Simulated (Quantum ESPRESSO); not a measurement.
Computed results, one entry a study.

```json
{"subject": "Germanium (Fd-3m): zone-centre phonons", "lattice_ang": [[-2.81, 0.0, 2.81], [0.0, 2.81, 2.81], [-2.81, 2.81, 0.0]], "atoms": [["Ge", 0.5, 0.5, 0.5], ["Ge", 0.25, 0.25, 0.25]], "method": "DFT LDA, scalar-relativistic, plane waves, PseudoDojo norm-conserving pseudopotentials", "program": "Quantum ESPRESSO 7.5", "settings_of_one_run": "cutoff 86 Ry, 8×8×8 k-mesh, fixed occupations, response threshold 1.00e-18, field response on, q point (0, 0, 0)", "results": {"space_group_after_relaxation": "Fd-3m", "volume_per_atom": "22.2 Å³", "gap_on_the_k_mesh": "0.245 eV", "highest_optical_zone_centre_mode_no_lo_to_term": "294.5 cm⁻¹", "mean_high_frequency_dielectric_constant": "22.0", "imaginary_optical_modes_at_the_zone_centre_no_q_mesh_in_this_session": "none"}}
```

Wall times in the study that this comes from, which may hold more runs than are used here (LDA, Ge, 2 atoms), on shared hosts:

| program | run | k-mesh | cutoff | hardware | wall time |
| --- | --- | --- | --- | --- | --- |
| Quantum ESPRESSO's pw.x | SCF | 6×6×6 | 86 Ry | 4 MPI ranks of Arm Neoverse V2 | 6.5 s |
| Quantum ESPRESSO's pw.x | cell relaxation | 10×10×10 | 103 Ry | 4 MPI ranks of Arm Neoverse V2 | 4.4 min |
| Quantum ESPRESSO's pw.x | SCF | 8×8×8 | 86 Ry | 4 MPI ranks of Arm Neoverse V2 | 18 s |
| Quantum ESPRESSO's ph.x | phonons by linear response | 8×8×8 | 86 Ry | 4 MPI ranks of Arm Neoverse V2 | 9.1 min |
| Quantum ESPRESSO's dynmat.x | zone-centre modes, IR and Raman | 8×8×8 | 86 Ry | 1 thread of Arm Neoverse V2 | 0.47 s |

Each time is that of one step. Some steps read the files of earlier runs, which need not all be listed here.

[Host names and launcher messages were left out of these logs when they were recorded.]

[Logs are printed without paths, hosts, clocks, repeated set-up lines and the standing remarks that a program may print on its own settings, such as how far it seeks lower states.]

[Hosts, paths, dates, database ids (printed as entryN), source tags and the programs' standing remarks are cut or masked in the printed files.]
